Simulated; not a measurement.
# Pnnm (COD entry) AlH3, size series (432 atoms) under strain: runs compared

How stiff is Pnnm (COD entry) AlH3, size series (432 atoms), and how do its levels respond to strain?

Computed with an electronic-structure code: Kohn-Sham DFT, PBE, PAW (set soft_2), plane waves.

## (1) The cell as built

The cell holds 432 atoms: 108 Al and 324 H. Cell: a = 16.142 Å, b = 14.711 Å, c = 17.325 Å, α = 90.0°, β = 90.0°, γ = 90.0°. It derives from AlH3 (Pnnm, COD entry), repeated 3×2×3. Pnnm (COD entry) AlH3 (cell 5.381, 7.356, 5.775, 90, 90, 90), 3 x 2 x 3 conventional cells; ideal positions.

What the set-up can't give: The Brillouin zone is sampled at Γ only.

## (2) The reference run

The reference is a single point at the end of the relaxation.

Every strained cell starts from the geometry of this run, and its atoms are relaxed with the cell held.

Its input, with most atom lines left out:

```yaml
crystal:
  lattice:
    - [16.35387, 0.0, 0.0]
    - [0.0, 14.86034, 0.0]
    - [0.0, 0.0, 17.41878]
  atoms:
    - { symbol: Al, position: [1.0, 0.0, 0.16667] }
    - { symbol: Al, position: [0.16667, 0.25, 1.0] }
    - { symbol: Al, position: [0.26294, 0.04265, 1.0] }
    - { symbol: Al, position: [0.0704, 0.45735, 1.0] }
    - { symbol: Al, position: [0.23706, 0.29265, 0.16667] }
    - { symbol: Al, position: [0.09627, 0.20735, 0.16667] }
    - { symbol: H, position: [1.0, 0.25, 0.16667] }
    [... atom lines 8 to 432 left out ...]
kpoints:
  mp_grid: { grid: [1, 1, 1] }
hamiltonian:
  xc: pbe
scf:
  occupations: { method: fixed }
output:
  forces: true
  stress: true
  populations: true
  dos:
    method: { smearing: { sigma: 0.1 } }
    de: 0.1
    projected: { site_lists: { Al: [Al], H: [H] } }
  eigenvalues: true
  write_density: true
  write_potential: true
  volumetric_format: npy
  elf: true
```

```
free energy per atom   : -146.2788 eV/atom
r.m.s. force component : 0.00112 eV/Å
pressure               : -0.00481 GPa
```

Filled and empty levels are parted by 3.33 eV at Γ alone; the mesh holds the band edges only if they fold onto it, so the gap at this level can be narrower or closed, while semilocal functionals tend to narrow gaps against experiment.

## (3) The runs

Each row is one run, on 4 threads of Intel Xeon 6975P-C (Granite Rapids), shared host. The free energy is the program's total, comparable only between runs with the same functional, potentials and atoms.

```
                                 run  atoms    outcome  ionic steps, all passes  free energy (eV)     time  host memory (GiB)
           Single point at the start    432  converged                        -        -63176.541     19 s                5.6
              Cell and atoms relaxed    432  converged                        8        -63192.438  2.9 min                5.8
Single point at the relaxed geometry    432  converged                        -        -63192.438     63 s                6.3
                         Volume -3 %    432  converged                        2        -63191.908     91 s                6.2
                         Volume +3 %    432  converged                        2        -63191.949     98 s                6.5
                         Volume -6 %    432  converged                        3        -63190.267    2 min                5.9
                         Volume +6 %    432  converged                        3        -63190.580  2.3 min                6.7
                        Volume -10 %    432  converged                        3        -63186.078  1.9 min                5.8
```

In some runs the program notes that it cut back its work space to fit the memory limit, positions were snapped to a detected symmetry and the SCF threshold is loose for the stress.

## (4) Pressure against volume

Atoms are relaxed at each volume, in the scaled cell.

```
volume change (%)  volume (Å³/atom)  energy change (meV/atom)  pressure (GPa)  largest move on relaxing (Å)  bonds  gap (eV)
              -10             8.819                     14.72            5.16                          0.08    648                3.60
               -6             9.211                      5.02            2.85                          0.05    648                3.49
               -3             9.505                      1.23            1.40                          0.02    648                3.42
               +0             9.799                      0.00            0.00                             -    648                3.33
               +3            10.093                      1.13           -1.18                          0.02    648                3.24
               +6            10.387                      4.30           -2.25                          0.05    648                3.16
```

## (5) Outcome

The bulk modulus, from the slope of pressure against ln V over the three points nearest the relaxed volume, is 42.9 GPa; a quadratic over all points gives a pressure derivative of about 2.9. The gap goes from 3.60 eV at the smallest volume to 3.16 eV at the largest, -2.7 eV per unit of ln V by a straight line, on the run's k-points.

**Limits.** Strains are finite and relaxations stop at the force tolerance of the input, which can leave moduli too stiff; they are those of a static cell at zero temperature. Volumes are changed with the cell's shape held, so in an anisotropic solid the modulus lies over the one under free hydrostatic load. The program notes that the SCF threshold of the relaxations is loose for the stress.

The DFT runs together took 14 min of wall time.

[Logs are printed without paths, hosts, clocks, repeated set-up lines and the standing remarks that a program may print on its own settings, such as how far it seeks lower states.]

[Hosts, paths, dates, database ids (printed as entryN), source tags and the programs' standing remarks are cut or masked in the printed files.]
